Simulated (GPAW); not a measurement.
Consider KF (Carobbiite, Fm-3m).

```
K F
1.0
     0.00000    2.67185    2.67185
     2.67185    0.00000    2.67185
     2.67185    2.67185    0.00000
K F
1 1
Direct
  0.00000 0.00000 0.00000
  0.50000 0.50000 0.50000
```

Absorber: atom 2, with 6 K at 2.67 Å (octahedral, site symmetry m-3m). Method: GPAW, PBE, full core hole (charged cell), 12-atom cell with 6.5 Å between holes, 4×3×4 k points, dipole transitions, Gaussian full width 0.9 eV up to 4 eV, rising linearly to 3.5 eV at 25 eV.

Question: What does the F K edge look like?

Main maxima up to 24 eV above the zero (height): 2.7 eV (3.17), 5.7 eV (1.61), 11.5 eV (0.76) and 18.1 eV (1.94). A K edge sees empty p states on the absorber. The total-energy difference plus the lowest empty eigenvalue puts the zero at 694.43 eV. One term is added: -9.97 eV, since the hole is spin-paired here and a spin-polarised one costs that much less in the free atom (computed apart). The photon energy is then 684.46 eV. The functional and the charged cell's background leave an error of a few eV in such absolute values.

The F K spectrum (energy from the lowest empty level; intensity scaled to a mean of 1 over the first 20 eV):

| E (eV) | intensity |
| --- | --- |
| -2.0 | 0.00 |
| -1.0 | 0.00 |
| 0.0 | 0.01 |
| 1.0 | 0.09 |
| 2.0 | 1.05 |
| 3.0 | 2.77 |
| 4.0 | 0.66 |
| 5.0 | 0.94 |
| 6.0 | 1.50 |
| 7.0 | 1.19 |
| 8.0 | 0.64 |
| 9.0 | 0.54 |
| 10.0 | 0.58 |
| 11.0 | 0.71 |
| 12.0 | 0.72 |
| 13.0 | 0.48 |
| 14.0 | 0.43 |
| 15.0 | 0.72 |
| 16.0 | 1.14 |
| 17.0 | 1.61 |
| 18.0 | 1.94 |
| 19.0 | 1.69 |
| 20.0 | 1.09 |
| 21.0 | 0.67 |
| 22.0 | 0.52 |
| 23.0 | 0.54 |
| 24.0 | 0.66 |
| 25.0 | 0.82 |
| 26.0 | 0.94 |
| 27.0 | 0.96 |
| 28.0 | 0.90 |
| 29.0 | 0.79 |
| 30.0 | 0.68 |

The mesh is coarse (0.34 Å⁻¹ between points), so small maxima may be mesh ripples. Lifetime broadening is put in by hand, and intensities beyond about 20 eV depend on it and on the partial waves; weight that the partial waves miss at high energy is lost. The structure is a published determination, not relaxed.

What the underlying runs cost (GPAW, PBE, KF, cutoff 500 eV), all on 4 MPI ranks of Intel Xeon Platinum 8488C (Sapphire Rapids), shared host:

| run | atoms | k-mesh | spectrum's k-mesh | empty bands | core hole | wall time |
| --- | --- | --- | --- | --- | --- | --- |
| SCF | 2 | 8×8×8 | – | – | – | 5.2 s |
| core-level spectrum | 12 | 3×3×3 | 4×3×4 | 139 | FCH | 89 s |

[Banner, clock and machine lines of the logs are left out without a mark of their own.]

[Logs are printed without paths, hosts, clocks, repeated set-up lines and the standing remarks that a program may print on its own settings, such as how far it seeks lower states.]

[Hosts, paths, dates, database ids (printed as entryN), source tags and the programs' standing remarks are cut or masked in the printed files.]

[Lists of maxima count a maximum above −3 eV only where it reaches 4 % of the highest in the window and stands out from its surroundings by 2 % of it (1.5 % where it reaches 55 %); shoulders and weaker maxima are passed over, and of the rest the first, up to two pre-edge ones and the few strongest are named.]
